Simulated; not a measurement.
# Band gap of Zr3N4 (I-43d) from density functionals to GW

Wanted: a ladder of band gaps for Zr3N4 (I-43d), from density functionals to G0W0.

Main program and level: unnamed code; density functionals, hybrids and G0W0, plane waves, PAW.

Most raw output is cut from this account.

In doubt: masses and optical values from hybrid runs of this build are listed as unsure (step 10), which bears on the screening that GW takes from such a start.

**1. The structure**

The structure is cubic, space group I-43d (No. 220). The conventional cell has a = 6.740 Å, b = 6.740 Å, c = 6.740 Å, α = 90.00°, β = 90.00°, γ = 90.00°. Nearest to Zr lie 8 N at 2.19 to 2.49 Å. Nearest to N lie 6 Zr at 2.19 to 2.49 Å. Farther neighbours and most contacts between anions are not listed.

Structure file:

```xyz
14
Lattice="-3.3700 3.3700 3.3700 3.3700 -3.3700 3.3700 3.3700 3.3700 -3.3700" Properties=species:S:1:pos:R:3 pbc="T T T"
Zr    2.5275    0.0000    1.6850
Zr    1.6850    2.5275    0.0000
Zr    0.8425    0.0000    5.0550
Zr    5.0550    0.8425    0.0000
Zr    0.0000    1.6850    2.5275
Zr    0.0000    5.0550    0.8425
N     0.4246    0.4246    0.4246
N    -1.2604    1.2604    4.6304
N    -0.4246    2.9454    0.4246
N     4.6304   -1.2604    1.2604
N     0.4246   -0.4246    2.9454
N     2.1096    2.1096    2.1096
N     2.9454    0.4246   -0.4246
N     1.2604    4.6304   -1.2604
```

The cell and positions come from the Crystallography Open Database and are kept as given unless a step says otherwise.

The logs state that the PAW files were generated under PBE.

**2. LDA on the 6×6×6 mesh**

This step: DFT, LDA, plane waves, PAW; PAW set soft_1.

File input.yaml:

```yaml
crystal:
  lattice:
    - [-3.37, 3.37, 3.37]
    - [3.37, -3.37, 3.37]
    - [3.37, 3.37, -3.37]
  atoms:
    - { symbol: Zr, position: [0.25, 0.625, 0.375] }
    - { symbol: Zr, position: [0.375, 0.25, 0.625] }
    - { symbol: Zr, position: [0.75, 0.875, 0.125] }
    - { symbol: Zr, position: [0.125, 0.75, 0.875] }
    - { symbol: Zr, position: [0.625, 0.375, 0.25] }
    - { symbol: Zr, position: [0.875, 0.125, 0.75] }
    - { symbol: "N", position: [0.126, 0.126, 0.126] }
    - { symbol: "N", position: [0.874, 0.5, 0.0] }
    - { symbol: "N", position: [0.5, 0.0, 0.374] }
    - { symbol: "N", position: [0.0, 0.874, 0.5] }
    - { symbol: "N", position: [0.374, 0.5, 0.0] }
    - { symbol: "N", position: [0.626, 0.626, 0.626] }
    - { symbol: "N", position: [0.0, 0.374, 0.5] }
    - { symbol: "N", position: [0.5, 0.0, 0.874] }
kpoints:
  mp_grid: { grid: [6, 6, 6] }
  band_path:
    path:
      - [0.0, 0.0, 0.0]
      - [0.5, -0.5, 0.5]
      - [0.0, 0.0, 0.5]
      - [0.25, 0.25, 0.25]
    npoints: 1
hamiltonian:
  xc: lda
  pseudopotentials: { kind: paw, paw: { folder: soft_1 }, xc_functional: pbe }
scf:
  occupations: { method: fixed }
  n_extra_bands: 8
output:
  eigenvalues: true
  write_density: true
  write_potential: true
  elf: true
  volumetric_format: npy
```

Started as:

```
$ dft run input.yaml --threads 2 --pin off --max-ram 73728MiB --backend cuda --events-out ev --progress --plain --runs-dir out --devices 1 --max-vram 13GiB
```

Elapsed: 6.5 s, on 1 × NVIDIA H100 80GB HBM3 (shared by 6 runs) with 2 threads of AMD EPYC 7R13 (Zen 3), shared host; peak memory 0.93 GiB; 4.7 s of CPU time.

Numbers from this step:

- gap: 0.6213 eV
- valence top at: Γ
- conduction bottom at: Γ
- least direct gap: 0.6213 eV

Over mesh and listed points the gap is 0.621 eV, direct, at k = Γ.

**3. PBEsol on the 6×6×6 mesh**

This step: DFT, PBEsol, plane waves, PAW; PAW set soft_1.

input.yaml: that of step 2 with these lines changed.

```diff
@@ -30,3 +30,3 @@
 hamiltonian:
-  xc: lda
+  xc: pbesol
   pseudopotentials: { kind: paw, paw: { folder: soft_1 }, xc_functional: pbe }
@@ -37,5 +37 @@
   eigenvalues: true
-  write_density: true
-  write_potential: true
-  elf: true
-  volumetric_format: npy
```

Wall time 3.9 s (1 × NVIDIA H100 80GB HBM3 (shared by 6 runs) with 2 threads); peak memory 0.93 GiB.

Numbers from this step:

- gap: 0.6232 eV
- valence top at: Γ
- conduction bottom at: Γ
- least direct gap: 0.6232 eV

Over mesh and listed points the gap is 0.623 eV, direct, at k = Γ. PBEsol against LDA: 0.623 − 0.621 = +0.002 eV, with the same mesh, files and cutoff, and both edges at the same k points.

**4. PBE on the 6×6×6 mesh**

Levels along a band path and on the mesh show where this functional puts the band edges.

This step: DFT, PBE, plane waves, PAW; PAW set soft_1.

input.yaml: that of step 3 with these lines changed.

```diff
@@ -24,12 +24,10 @@
     path:
-      - [0.0, 0.0, 0.0]
-      - [0.5, -0.5, 0.5]
-      - [0.0, 0.0, 0.5]
-      - [0.25, 0.25, 0.25]
-    npoints: 1
+      - [[0.0, 0.0, 0.0], [0.5, -0.5, 0.5], [0.0, 0.0, 0.5], [0.0, 0.0, 0.0], [0.25, 0.25, 0.25], [0.5, -0.5, 0.5]]
+      - [[0.25, 0.25, 0.25], [0.0, 0.0, 0.5]]
+    npoints: 10
 hamiltonian:
-  xc: pbesol
-  pseudopotentials: { kind: paw, paw: { folder: soft_1 }, xc_functional: pbe }
+  xc: pbe
+  pseudopotentials: { kind: paw, paw: { folder: soft_1 } }
 scf:
-  occupations: { method: fixed }
+  occupations: { method: fermi_dirac, width: 0.02 }
   n_extra_bands: 8
@@ -37 +35,5 @@
   eigenvalues: true
+  write_density: true
+  write_potential: true
+  elf: true
+  volumetric_format: npy
```

It took 9.9 s on 1 × NVIDIA H100 80GB HBM3 (shared by 6 runs) with 2 threads; peak memory 0.94 GiB.

This step gave:

```yaml
gap: 0.6895 eV
valence_top_at: Γ
conduction_bottom_at: Γ
least_direct_gap: 0.6895 eV
```

Over mesh and path the gap is 0.689 eV, direct, at k = Γ. PBE against PBEsol: 0.689 − 0.623 = +0.066 eV, with the same mesh, files and cutoff, and both edges at the same k points.

**5. PBE+SOC on the 6×6×6 mesh**

This run has two-component orbitals with spin-orbit coupling.

This step: DFT, PBE with spin-orbit coupling, plane waves, PAW; PAW set soft_1.

input.yaml: that of step 4 with these lines changed.

```diff
@@ -24,16 +24,17 @@
     path:
-      - [[0.0, 0.0, 0.0], [0.5, -0.5, 0.5], [0.0, 0.0, 0.5], [0.0, 0.0, 0.0], [0.25, 0.25, 0.25], [0.5, -0.5, 0.5]]
-      - [[0.25, 0.25, 0.25], [0.0, 0.0, 0.5]]
-    npoints: 10
+      - [0.0, 0.0, 0.0]
+      - [0.5, -0.5, 0.5]
+      - [0.0, 0.0, 0.5]
+      - [0.25, 0.25, 0.25]
+    npoints: 1
 hamiltonian:
   xc: pbe
-  pseudopotentials: { kind: paw, paw: { folder: soft_1 } }
+  pseudopotentials: { kind: paw_fr, paw: { folder: soft_1 } }
 scf:
   occupations: { method: fermi_dirac, width: 0.02 }
-  n_extra_bands: 8
+  n_extra_bands: 16
+magnetization:
+  noncollinear: true
+  spin_orbit: true
 output:
   eigenvalues: true
-  write_density: true
-  write_potential: true
-  elf: true
-  volumetric_format: npy
```

The job ended after 6.4 s (1 × NVIDIA H100 80GB HBM3 (shared by 6 runs) with 2 threads; peak memory 0.99 GiB).

Numbers from this step:

```yaml
gap: 0.6638 eV
valence_top_at: Γ
conduction_bottom_at: Γ
least_direct_gap: 0.6638 eV
```

Over mesh and listed points the gap is 0.664 eV, direct, at k = Γ. PBE+SOC against PBE: 0.664 − 0.689 = −0.025 eV, with the same mesh, set of files (read in its fully relativistic form for the spin-orbit run) and cutoff, and both edges at the same k points. The spin-orbit run sees mesh and listed points alone, so its gap is an upper bound: the coupling can move an edge off these points, the more so as this crystal has no centre of inversion, and the change over the zone, its sign included where it is small, is not known.

**6. HSE06 on the 4×4×4 mesh**

HSE06 mixes in a quarter of exact exchange at short range.

This step: DFT, HSE06, plane waves, PAW; PAW set soft_1.

input.yaml: that of step 5 with these lines changed.

```diff
@@ -21,3 +21,3 @@
 kpoints:
-  mp_grid: { grid: [6, 6, 6] }
+  mp_grid: { grid: [4, 4, 4] }
   band_path:
@@ -30,10 +30,7 @@
 hamiltonian:
-  xc: pbe
-  pseudopotentials: { kind: paw_fr, paw: { folder: soft_1 } }
+  xc: hse06
+  pseudopotentials: { kind: paw, paw: { folder: soft_1 } }
 scf:
-  occupations: { method: fermi_dirac, width: 0.02 }
-  n_extra_bands: 16
-magnetization:
-  noncollinear: true
-  spin_orbit: true
+  occupations: { method: fixed }
+  n_extra_bands: 8
 output:
```

Elapsed: 35 s, on 1 × NVIDIA H100 80GB HBM3 (shared by 6 runs) with 2 threads; peak memory 1.6 GiB; 57 s of CPU time.

Numbers from this step:

| Item | Value |
| --- | --- |
| gap | 1.571 eV |
| valence top at | Γ |
| conduction bottom at | Γ |
| least direct gap | 1.571 eV |
| exact-exchange fraction | 0.25 |

Over mesh and listed points the gap is 1.571 eV, direct, at k = Γ. HSE06 against PBE: 1.571 − 0.689 = +0.882 eV. The runs also differ in mesh (6×6×6 and 4×4×4), so how much of this comes from the functional alone is not known.

**7. PBE0 on the 4×4×4 mesh**

PBE0 mixes in a quarter of exact exchange at all distances.

This step: DFT, PBE0, plane waves, PAW; PAW set soft_1.

input.yaml: that of step 6 with these lines changed.

```diff
@@ -30,3 +30,3 @@
 hamiltonian:
-  xc: hse06
+  xc: pbe0
   pseudopotentials: { kind: paw, paw: { folder: soft_1 } }
```

It took 33 s on 1 × NVIDIA H100 80GB HBM3 (shared by 6 runs) with 2 threads; peak memory 1.6 GiB; 56 s of CPU time.

Numbers from this step:

| Quantity | Value |
| --- | --- |
| gap | 2.266 eV |
| valence top at | Γ |
| conduction bottom at | Γ |
| least direct gap | 2.266 eV |
| exact-exchange fraction | 0.25 |

Over mesh and listed points the gap is 2.266 eV, direct, at k = Γ. PBE0 against HSE06: 2.266 − 1.571 = +0.695 eV, with the same mesh, files and cutoff, and both edges at the same k points.

**8. DDH-PBE0 on the 4×4×4 mesh**

The input asks for a share of exact exchange of one over the crystal's ε∞, which the program works out first.

This step: DFT, dielectric-dependent PBE0 (fraction 1/eps_inf of PBE), plane waves, PAW; PAW set soft_1.

input.yaml: that of step 7 with these lines changed.

```diff
@@ -20,2 +20,3 @@
     - { symbol: "N", position: [0.5, 0.0, 0.874] }
+  host: atoms
 kpoints:
@@ -30,3 +31,6 @@
 hamiltonian:
-  xc: pbe0
+  xc:
+    exchange: pbe
+    correlation: pbe
+    exx: { coeff: inverse_dielectric }
   pseudopotentials: { kind: paw, paw: { folder: soft_1 } }
```

Wall time 55 s (1 × NVIDIA H100 80GB HBM3 (shared by 6 runs) with 2 threads); peak memory 1.8 GiB; 87 s of CPU time.

Numbers from this step:

- gap: 1.177 eV
- valence top at: Γ
- conduction bottom at: Γ
- least direct gap: 1.177 eV
- exact-exchange fraction: 0.08100

Over mesh and listed points the gap is 1.177 eV, direct, at k = Γ. DDH-PBE0 against PBE0: 1.177 − 2.266 = −1.089 eV, with the same mesh, files and cutoff, and both edges at the same k points.

**9. G0W0@PBE, 4×4×4 mesh, 839 empty bands, screening to 180 eV, PAW set soft_1 files**

G0W0 replaces the xc potential by a self-energy built once from the orbitals of the start. Levels are corrected in the window of bands that the input names, at points of the mesh.

This step: G0W0 on PBE, plane waves, PAW; PAW set soft_1.

input.yaml: that of step 8 with these lines changed.

```diff
@@ -20,17 +20,6 @@
     - { symbol: "N", position: [0.5, 0.0, 0.874] }
-  host: atoms
 kpoints:
   mp_grid: { grid: [4, 4, 4] }
-  band_path:
-    path:
-      - [0.0, 0.0, 0.0]
-      - [0.5, -0.5, 0.5]
-      - [0.0, 0.0, 0.5]
-      - [0.25, 0.25, 0.25]
-    npoints: 1
 hamiltonian:
-  xc:
-    exchange: pbe
-    correlation: pbe
-    exx: { coeff: inverse_dielectric }
+  xc: pbe
   pseudopotentials: { kind: paw, paw: { folder: soft_1 } }
@@ -38,4 +27,7 @@
   occupations: { method: fixed }
-  n_extra_bands: 8
-output:
-  eigenvalues: true
+gw:
+  n_empty_bands: 839
+  ecut_chi: 180.0
+  qp_bands: [v4, c4]
+  qp_kpoints: band_edges
+  screening: { model: contour_deformation }
```

The job ended after 68 s (1 × NVIDIA H100 80GB HBM3 (shared by 6 runs) with 2 threads; peak memory 2.8 GiB).

This step gave:

* bands summed: 895
* RPA ε∞ on this mesh (eigenvalues): 11.87, 11.87, 11.87
* plane waves in the screening matrix: 887
* G0W0 gap over the corrected points: 1.254 eV
* k of the valence top: 0, 0, 0
* k of the conduction bottom: 0, 0, 0
* starting gap on the mesh: 0.6894 eV
* Z at the valence top: 0.7548
* Z at the conduction bottom: 0.7960
* least direct G0W0 gap over the corrected points: 1.254 eV

Over 7 of 8 irreducible mesh points the G0W0 gap is 1.254 eV, direct, at k = Γ. The PBE gap of this run on the mesh is 0.689 eV. The two states that bound the G0W0 gap lie that far apart at the start, so the correction of the gap is 1.254 − 0.689 = +0.565 eV.

**10. G0W0@HSE06, 4×4×4 mesh, 390 empty bands, screening to 108 eV, PAW set soft_1 files**

This step: G0W0 on HSE06, plane waves, PAW; PAW set soft_1.

input.yaml: that of step 9 with these lines changed.

```diff
@@ -23,3 +23,3 @@
 hamiltonian:
-  xc: pbe
+  xc: hse06
   pseudopotentials: { kind: paw, paw: { folder: soft_1 } }
@@ -28,4 +28,4 @@
 gw:
-  n_empty_bands: 839
-  ecut_chi: 180.0
+  n_empty_bands: 390
+  ecut_chi: 108
   qp_bands: [v4, c4]
```

It took 69 s on 1 × NVIDIA H100 80GB HBM3 (shared by 6 runs) with 2 threads; peak memory 2.4 GiB; 88 s of CPU time.

Numbers from this step:

```
bands summed                                    : 446
RPA ε∞ on this mesh (eigenvalues)               : 8.696, 8.696, 8.696
plane waves in the screening matrix             : 381
G0W0 gap over the corrected points              : 1.363 eV
k of the valence top                            : 0, 0, 0
k of the conduction bottom                      : 0, 0, 0
starting gap on the mesh                        : 1.571 eV
Z at the valence top                            : 0.7878
Z at the conduction bottom                      : 0.8218
least direct G0W0 gap over the corrected points : 1.363 eV
```

Over 7 of 8 irreducible mesh points the G0W0 gap is 1.363 eV, direct, at k = Γ. The HSE06 gap of this run on the mesh is 1.571 eV. The two states that bound the G0W0 gap lie that far apart at the start, so the correction of the gap is 1.363 − 1.571 = −0.208 eV. G0W0@HSE06 against G0W0@PBE with 446 bands (a further run, in the table below): 1.363 − 1.120 = +0.243 eV, with the same mesh, files and cutoffs, and both edges at the same k points.

**11. G0W0@LDA, 4×4×4 mesh, 390 empty bands, screening to 108 eV, PAW set soft_1 files**

This step: G0W0 on LDA, plane waves, PAW; PAW set soft_1.

input.yaml: that of step 10 with these lines changed.

```diff
@@ -23,4 +23,4 @@
 hamiltonian:
-  xc: hse06
-  pseudopotentials: { kind: paw, paw: { folder: soft_1 } }
+  xc: lda
+  pseudopotentials: { kind: paw, paw: { folder: soft_1 }, xc_functional: pbe }
 scf:
```

It took 23 s on 1 × NVIDIA H100 80GB HBM3 (shared by 6 runs) with 2 threads; peak memory 1.6 GiB.

Numbers from this step:

```
bands summed                                    : 446
RPA ε∞ on this mesh (eigenvalues)               : 12.17, 12.17, 12.17
plane waves in the screening matrix             : 381
G0W0 gap over the corrected points              : 1.183 eV
k of the valence top                            : 0, 0, 0
k of the conduction bottom                      : 0, 0, 0
starting gap on the mesh                        : 0.6213 eV
Z at the valence top                            : 0.7583
Z at the conduction bottom                      : 0.7976
least direct G0W0 gap over the corrected points : 1.183 eV
```

Over 7 of 8 irreducible mesh points the G0W0 gap is 1.183 eV, direct, at k = Γ. The LDA gap of this run on the mesh is 0.621 eV. The two states that bound the G0W0 gap lie that far apart at the start, so the correction of the gap is 1.183 − 0.621 = +0.562 eV. G0W0@LDA against G0W0@HSE06 with 446 bands: 1.183 − 1.363 = −0.180 eV, with the same mesh, files and cutoffs, and both edges at the same k points.

(Part 1 of 2 ends here.)

[Paths, hosts, dates, memory and timing lines, banners, echoed tables and standing remarks are left out of the program output.]

[Logs are printed without paths, hosts, clocks, repeated set-up lines and the standing remarks that a program may print on its own settings, such as how far it seeks lower states.]

[Runs of the session that timed out or met a known fault of the program may be left out.]

[Cells called generated may have been cut or substituted from an entry of the Crystallography Open Database or the Materials Project.]

[Hosts, paths, dates, database ids (printed as entryN), source tags and the programs' standing remarks are cut or masked in the printed files.]

[Where an RPA ε∞ is given, it is that of the G0W0 mesh and is not shown converged in it. Names of k-points follow the symmetry that the program found, which can be lower than the space group named. Band edges on a path are those of the sampled points; other points can move an edge, and change direct to indirect where valleys lie close.]

[Hybrid gaps are those of their k-mesh and are not shown converged in it.]
